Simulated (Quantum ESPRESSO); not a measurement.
**TlCl: valence-band photoemission**

Aim: the valence spectrum of TlCl from He I to hard X-rays, and which orbitals make each feature.

Program: Quantum ESPRESSO 7.5. Level of theory: DFT, PBE, plane waves, ultrasoft GBRV pseudopotentials, scalar-relativistic, in the first sound run; inputs show where later runs differ. Results are calculated unless marked as measured.

The database entry behind the starting cell differs from later determinations by our own check (0.1 to 0.3 % short, probably kX units), so it need not match the best structure at ambient conditions.

**1. The structure**

The structure is cubic, space group Pm-3m (No. 221). The conventional cell has a = 3.834 Å, b = 3.834 Å, c = 3.834 Å, α = 90.00°, β = 90.00°, γ = 90.00°. Tl has 8 Cl at 3.32 Å nearest. Nearest to Cl lie 8 Tl at 3.32 Å. Farther neighbours and most contacts between anions are not listed.

**2. The base run: self-consistent run**

First the self-consistent run; potential, DOS and bands follow from it in later steps.

scf.in reads:

```
&control
  calculation = 'scf'
  prefix = 'pes'
  outdir = './tmp'
  pseudo_dir = './pp'
  tprnfor = .true.
  tstress = .true.
/
&system
  ibrav = 0
  nat = 2
  ntyp = 2
  ecutwfc = 40.0
  ecutrho = 200.0
  occupations = 'smearing'
  nbnd = 18
  smearing = 'fd'
  degauss = 0.00147
/
&electrons
  conv_thr = 1.2e-08
  mixing_beta = 0.5
  electron_maxstep = 120
/
ATOMIC_SPECIES
Tl 204.3800 tl_pbe_v1.2.uspp.F.UPF
Cl 35.4500 cl_pbe_v1.4.uspp.F.UPF
CELL_PARAMETERS angstrom
 3.834000000 0.000000000 0.000000000
 0.000000000 3.834000000 0.000000000
 0.000000000 0.000000000 3.834000000
ATOMIC_POSITIONS crystal
Tl 0.000000000 0.000000000 0.000000000
Cl 0.500000000 0.500000000 0.500000000
K_POINTS automatic
8 8 8 0 0 0
```

On the command line:

```console
> OMP_NUM_THREADS=1 mpirun -n 4 pw.x -nk 4 -in scf.in > scf.out
```

Output:

```text
Program PWSCF v.7.5 starts

     This program is part of the open-source Quantum ESPRESSO suite
     for quantum simulation of materials; please cite
         "P. Giannozzi et al., J. Phys.:Condens. Matter 21 395502 (2009);
         "P. Giannozzi et al., J. Phys.:Condens. Matter 29 465901 (2017);
         "P. Giannozzi et al., J. Chem. Phys. 152 154105 (2020);
          URL
     in publications or presentations arising from this work. More details at

     Parallel version (MPI & OpenMP), running on       4 processor cores
     Number of MPI processes:                 4
     Threads/MPI process:                     1

     MPI processes distributed on     1 nodes
     46545 MiB available memory on the printing compute node when the environment starts

     Current dimensions of program PWSCF are:
     Max number of different atomic species (ntypx) = 10
     Max number of k-points (npk) =  40000
     Max angular momentum in pseudopotentials (lmaxx) =  4
     Message from routine setup:
     using ibrav=0 with symmetry is DISCOURAGED, use correct ibrav instead

     K-points division:     npool     =       4
     Subspace diagonalization in iterative solution of the eigenvalue problem:
     a serial algorithm will be used

     G-vector sticks info
     --------------------
     sticks:   dense  smooth     PW     G-vecs:    dense   smooth      PW
     Sum         845     673    213                18037    13037    2301

     Using Slab Decomposition

     bravais-lattice index     =            0
     lattice parameter (alat)  =       7.2452  a.u.
     unit-cell volume          =     380.3233 (a.u.)^3
     number of atoms/cell      =            2
     number of atomic types    =            2
     number of electrons       =        20.00
     number of Kohn-Sham states=           18
     kinetic-energy cutoff     =      40.0000  Ry
     charge density cutoff     =     200.0000  Ry
     scf convergence threshold =      1.2E-08
     mixing beta               =       0.5000
     number of iterations used =            8  plain     mixing
     Exchange-correlation=  SLA  PW   PBX  PBC
                           (   1   4   3   4   0   0   0)

     celldm(1)=   7.245210  celldm(2)=   0.000000  celldm(3)=   0.000000
     celldm(4)=   0.000000  celldm(5)=   0.000000  celldm(6)=   0.000000

     crystal axes: (cart. coord. in units of alat)
               a(1) = (   1.000000   0.000000   0.000000 )
               a(2) = (   0.000000   1.000000   0.000000 )
               a(3) = (   0.000000   0.000000   1.000000 )

     reciprocal axes: (cart. coord. in units 2 pi/alat)
               b(1) = (  1.000000  0.000000  0.000000 )
               b(2) = (  0.000000  1.000000  0.000000 )
               b(3) = (  0.000000  0.000000  1.000000 )

     PseudoPot. # 1 for Tl read from file:
     ./pp/tl_pbe_v1.2.uspp.F.UPF
     Pseudo is Ultrasoft + core correction, Zval = 13.0
     Generated by new atomic code, or converted to UPF format
     Using radial grid of  899 points,  6 beta functions with:
                l(1) =   0
                l(2) =   0
                l(3) =   1
                l(4) =   1
                l(5) =   2
                l(6) =   2
     Q(r) pseudized with  6 coefficients,  rinner =    1.100   1.100   1.100
                                                       1.100   1.100

     PseudoPot. # 2 for Cl read from file:
     ./pp/cl_pbe_v1.4.uspp.F.UPF
     Pseudo is Ultrasoft + core correction, Zval =  7.0
     Generated by new atomic code, or converted to UPF format
     Using radial grid of  909 points,  6 beta functions with:
                l(1) =   0
                l(2) =   0
                l(3) =   1
                l(4) =   1
                l(5) =   2
                l(6) =   2
     Q(r) pseudized with  8 coefficients,  rinner =    1.300   1.300   1.300
                                                       1.300   1.300

     atomic species   valence    mass     pseudopotential
     Tl               13.00   204.38000     Tl( 1.00)
     Cl                7.00    35.45000     Cl( 1.00)

     48 Sym. Ops., with inversion, found

   Cartesian axes

     site n.     atom                  positions (alat units)
         1        Tl     tau(   1) = (   0.0000000   0.0000000   0.0000000  )
         2        Cl     tau(   2) = (   0.5000000   0.5000000   0.5000000  )

     number of k points=    35  Fermi-Dirac smearing, width (Ry)=  0.0015
                       cart. coord. in units 2pi/alat
        k(    1) = (   0.0000000   0.0000000   0.0000000), wk =   0.0039062
        k(    2) = (   0.0000000   0.0000000   0.1250000), wk =   0.0234375
        k(    3) = (   0.0000000   0.0000000   0.2500000), wk =   0.0234375
        k(    4) = (   0.0000000   0.0000000   0.3750000), wk =   0.0234375
        k(    5) = (   0.0000000   0.0000000  -0.5000000), wk =   0.0117188
        k(    6) = (   0.0000000   0.1250000   0.1250000), wk =   0.0468750
        k(    7) = (   0.0000000   0.1250000   0.2500000), wk =   0.0937500
        k(    8) = (   0.0000000   0.1250000   0.3750000), wk =   0.0937500
        k(    9) = (   0.0000000   0.1250000  -0.5000000), wk =   0.0468750
        k(   10) = (   0.0000000   0.2500000   0.2500000), wk =   0.0468750
        k(   11) = (   0.0000000   0.2500000   0.3750000), wk =   0.0937500
        k(   12) = (   0.0000000   0.2500000  -0.5000000), wk =   0.0468750
        k(   13) = (   0.0000000   0.3750000   0.3750000), wk =   0.0468750
        k(   14) = (   0.0000000   0.3750000  -0.5000000), wk =   0.0468750
        k(   15) = (   0.0000000  -0.5000000  -0.5000000), wk =   0.0117188
        k(   16) = (   0.1250000   0.1250000   0.1250000), wk =   0.0312500
[...]
k(   28) = (   0.2500000   0.2500000  -0.5000000), wk =   0.0468750
        k(   29) = (   0.2500000   0.3750000   0.3750000), wk =   0.0937500
        k(   30) = (   0.2500000   0.3750000  -0.5000000), wk =   0.0937500
        k(   31) = (   0.2500000  -0.5000000  -0.5000000), wk =   0.0234375
        k(   32) = (   0.3750000   0.3750000   0.3750000), wk =   0.0312500
        k(   33) = (   0.3750000   0.3750000  -0.5000000), wk =   0.0468750
        k(   34) = (   0.3750000  -0.5000000  -0.5000000), wk =   0.0234375
        k(   35) = (  -0.5000000  -0.5000000  -0.5000000), wk =   0.0039062

     Dense  grid:    18037 G-vectors     FFT dimensions: (  36,  36,  36)

     Smooth grid:    13037 G-vectors     FFT dimensions: (  30,  30,  30)

     Estimated max dynamical RAM per process >      32.78 MB

     Estimated total dynamical RAM >     117.89 MB

[...]
total energy              =    -178.39860861 Ry
     estimated scf accuracy    <       0.00001273 Ry

     iteration #  5     ecut=    40.00 Ry     beta= 0.50
     Davidson diagonalization with overlap
     ethr =  6.37E-08,  avg # of iterations =  4.6

     negative rho (up, down):  6.771E-02 0.000E+00

     total cpu time spent up to now is        3.2 secs

     total energy              =    -178.39862197 Ry
     estimated scf accuracy    <       0.00000170 Ry

     iteration #  6     ecut=    40.00 Ry     beta= 0.50
     Davidson diagonalization with overlap
     ethr =  8.50E-09,  avg # of iterations =  2.3

     negative rho (up, down):  6.769E-02 0.000E+00

     total cpu time spent up to now is        3.6 secs

     total energy              =    -178.39862214 Ry
     estimated scf accuracy    <       0.00000078 Ry

     iteration #  7     ecut=    40.00 Ry     beta= 0.50
     Davidson diagonalization with overlap
     ethr =  3.91E-09,  avg # of iterations =  2.0

     negative rho (up, down):  6.769E-02 0.000E+00

     total cpu time spent up to now is        4.0 secs

     End of self-consistent calculation

          k = 0.0000 0.0000 0.0000 (  1647 PWs)   bands (ev):

    -8.3998  -4.5563  -4.5563  -4.3114  -4.3114  -4.3114   0.8198   3.8543
     3.8543   3.8543  13.1968  13.1968  13.1983  13.1983  13.1983  17.9021
    19.3046  19.3046

          k = 0.0000 0.0000 0.1250 (  1631 PWs)   bands (ev):

    -8.3650  -4.5538  -4.5304  -4.3233  -4.3233  -4.3100   0.6779   3.9136
     3.9136   3.9821  11.6288  13.0108  13.0108  13.2900  14.3795  18.7259
    19.2119  19.2121

          k = 0.0000 0.0000 0.2500 (  1639 PWs)   bands (ev):

    -8.2783  -4.5491  -4.4694  -4.3522  -4.3522  -4.3079   0.3542   4.0622
     4.0622   4.3613   9.8211  12.5602  12.5602  13.5542  15.8265  18.5839
    19.3821  19.3825

          k = 0.0000 0.0000 0.3750 (  1634 PWs)   bands (ev):

    -8.1875  -4.5442  -4.4117  -4.3803  -4.3803  -4.3052   0.0531   4.2192
     4.2192   4.9502   8.2413  12.1169  12.1169  13.9123  17.4102  17.6949
    19.2704  20.0659

          k = 0.0000 0.0000-0.5000 (  1622 PWs)   bands (ev):

    -8.1486  -4.5417  -4.3919  -4.3919  -4.3891  -4.3035  -0.0658   4.2872
     4.2872   5.3789   7.4622  11.9357  11.9357  14.1151  16.9339  19.2641
    19.2898  20.3990

          k = 0.0000 0.1250 0.1250 (  1631 PWs)   bands (ev):

    -8.3327  -4.5402  -4.5157  -4.3329  -4.3240  -4.3196   0.6052   3.6234
     3.9662   4.3641  11.3782  11.8691  12.8968  13.8469  15.0444  18.1446
    18.5269  19.9768

          k = 0.0000 0.1250 0.2500 (  1623 PWs)   bands (ev):

    -8.2524  -4.5310  -4.4569  -4.3554  -4.3499  -4.3181   0.4025   3.5565
     4.0971   4.7425   9.8035  11.7265  12.5936  14.1226  16.2609  17.9296
    18.2316  19.4214

          k = 0.0000 0.1250 0.3750 (  1632 PWs)   bands (ev):

    -8.1688  -4.5254  -4.3984  -4.3776  -4.3764  -4.3150   0.1751   3.7414
     4.2343   5.0142   8.4682  11.5932  12.2635  14.2729  17.5906  18.2462
    18.3680  18.8887

          k = 0.0000 0.1250-0.5000 (  1622 PWs)   bands (ev):

[...]
18.8777  19.4312

          k = 0.0000 0.2500 0.2500 (  1628 PWs)   bands (ev):

[...]
17.5347  20.2372

          k = 0.0000 0.2500 0.3750 (  1621 PWs)   bands (ev):

[...]
18.4208  19.3812

          k = 0.0000 0.2500-0.5000 (  1624 PWs)   bands (ev):

[...]
18.4844  18.8339

          k = 0.0000 0.3750 0.3750 (  1620 PWs)   bands (ev):

[...]
18.1185  19.1619

          k = 0.0000 0.3750-0.5000 (  1638 PWs)   bands (ev):

[...]
17.4087  19.2029

          k = 0.0000-0.5000-0.5000 (  1628 PWs)   bands (ev):

[...]
k = 0.1250 0.1250 0.1250 (  1641 PWs)   bands (ev):

[...]
k = 0.1250 0.1250 0.2500 (  1632 PWs)   bands (ev):

[...]
k = 0.1250 0.1250 0.3750 (  1622 PWs)   bands (ev):

[...]
k = 0.1250 0.1250-0.5000 (  1618 PWs)   bands (ev):

[...]
k = 0.1250 0.2500 0.2500 (  1630 PWs)   bands (ev):

[...]
k = 0.1250 0.2500 0.3750 (  1619 PWs)   bands (ev):

[...]
k = 0.1250 0.2500-0.5000 (  1622 PWs)   bands (ev):

[...]
k = 0.1250 0.3750 0.3750 (  1626 PWs)   bands (ev):

[...]
k = 0.1250 0.3750-0.5000 (  1632 PWs)   bands (ev):

[...]
k = 0.1250-0.5000-0.5000 (  1632 PWs)   bands (ev):

[...]
k = 0.2500 0.2500 0.2500 (  1607 PWs)   bands (ev):

[...]
k = 0.2500 0.2500 0.3750 (  1623 PWs)   bands (ev):

[...]
k = 0.2500 0.2500-0.5000 (  1622 PWs)   bands (ev):

[...]
20.7994  21.0162

          k = 0.2500 0.3750 0.3750 (  1630 PWs)   bands (ev):

[...]
20.5735  20.8502

          k = 0.2500 0.3750-0.5000 (  1618 PWs)   bands (ev):

[...]
21.0694  21.3994

          k = 0.2500-0.5000-0.5000 (  1624 PWs)   bands (ev):

[...]
21.1624  22.0648

          k = 0.3750 0.3750 0.3750 (  1622 PWs)   bands (ev):

    -7.9319  -4.4613  -4.4613  -4.4030  -4.2898  -4.2898   2.0196   3.3228
     3.3228   3.7445   8.6217   8.6217   9.7723  16.6478  17.2709  17.2709
    21.7665  21.8269

          k = 0.3750 0.3750-0.5000 (  1628 PWs)   bands (ev):

    -7.9057  -4.4778  -4.4595  -4.4317  -4.2890  -4.2586   2.3802   3.1918
     3.4800   3.5149   8.3149   8.5110   9.3104  16.8836  17.3798  17.8058
    21.7565  22.1203

          k = 0.3750-0.5000-0.5000 (  1624 PWs)   bands (ev):

    -7.8782  -4.4755  -4.4755  -4.4680  -4.2736  -4.2418   2.9558   3.1904
     3.1904   3.4898   8.2553   8.2553   8.5785  17.2085  18.0150  18.0150
    21.7910  22.0456

          k =-0.5000-0.5000-0.5000 (  1640 PWs)   bands (ev):

    -7.8482  -4.4934  -4.4934  -4.4934  -4.2414  -4.2414   3.2156   3.3674
     3.3674   3.3674   7.9199   7.9199   7.9199  18.2356  18.2356  18.2356
    21.8509  22.4350

     the Fermi energy is     7.0176 ev

!    total energy              =    -178.39862226 Ry
     estimated scf accuracy    <       0.00000001 Ry
     smearing contrib. (-TS)   =      -0.00000000 Ry
     internal energy E=F+TS    =    -178.39862226 Ry

     The total energy is F=E-TS. E is the sum of the following terms:
     one-electron contribution =     -29.56327202 Ry
     hartree contribution      =      28.19442050 Ry
     xc contribution           =     -71.51409881 Ry
     ewald contribution        =    -105.51567194 Ry

     convergence has been achieved in   7 iterations

     negative rho (up, down):  6.769E-02 0.000E+00

     Forces acting on atoms (cartesian axes, Ry/au):

     atom    1 type  1   force =     0.00000000    0.00000000    0.00000000
     atom    2 type  2   force =     0.00000000    0.00000000    0.00000000

     Total force =     0.000000     Total SCF correction =     0.000000

     Computing stress (Cartesian axis) and pressure

     negative rho (up, down):  6.769E-02 0.000E+00
          total   stress  (Ry/bohr**3)                   (kbar)     P=        4.93
   0.00003354   0.00000000   0.00000000            4.93        0.00        0.00
   0.00000000   0.00003354   0.00000000            0.00        4.93        0.00
   0.00000000   0.00000000   0.00003354            0.00        0.00        4.93

     XML data file, charge density, pseudopotentials, collected wavefunctions

     Called by init_run:

     Called by electrons:

     Called by c_bands:

     Called by *egterg:

     Called by h_psi:
                                        0.00s GPU  (     368 calls)

     General routines

     Parallel routines

=------------------------------------------------------------------------------=
   JOB DONE.
=------------------------------------------------------------------------------=
```

The job ended after 4.9 s (4 MPI ranks of Arm Neoverse V1, shared host).

This step gave:

```yaml
free_energy: -2427.2369 eV
fermi_energy: 7.018 eV
pressure: 0.493 GPa
gap_on_the_k_mesh: 2.083 eV
```

At this level the gap is 2.08 eV on the k-mesh of the self-consistent run, which can miss the band edges.

(Part 1 of 20 ends here.)

[Logs are printed without paths, hosts, clocks, repeated set-up lines and the standing remarks that a program may print on its own settings, such as how far it seeks lower states.]

[Hosts, paths, dates, database ids (printed as entryN), source tags and the programs' standing remarks are cut or masked in the printed files.]

[Maps of the electrostatic potential energy from the unnamed code leave out the sawtooth potential of an applied field or a dipole correction, so their vacuum need not be flat; work functions include it.]

[Peak lists hold at most the 14 tallest peaks of each spectrum; further lines can be left out.]
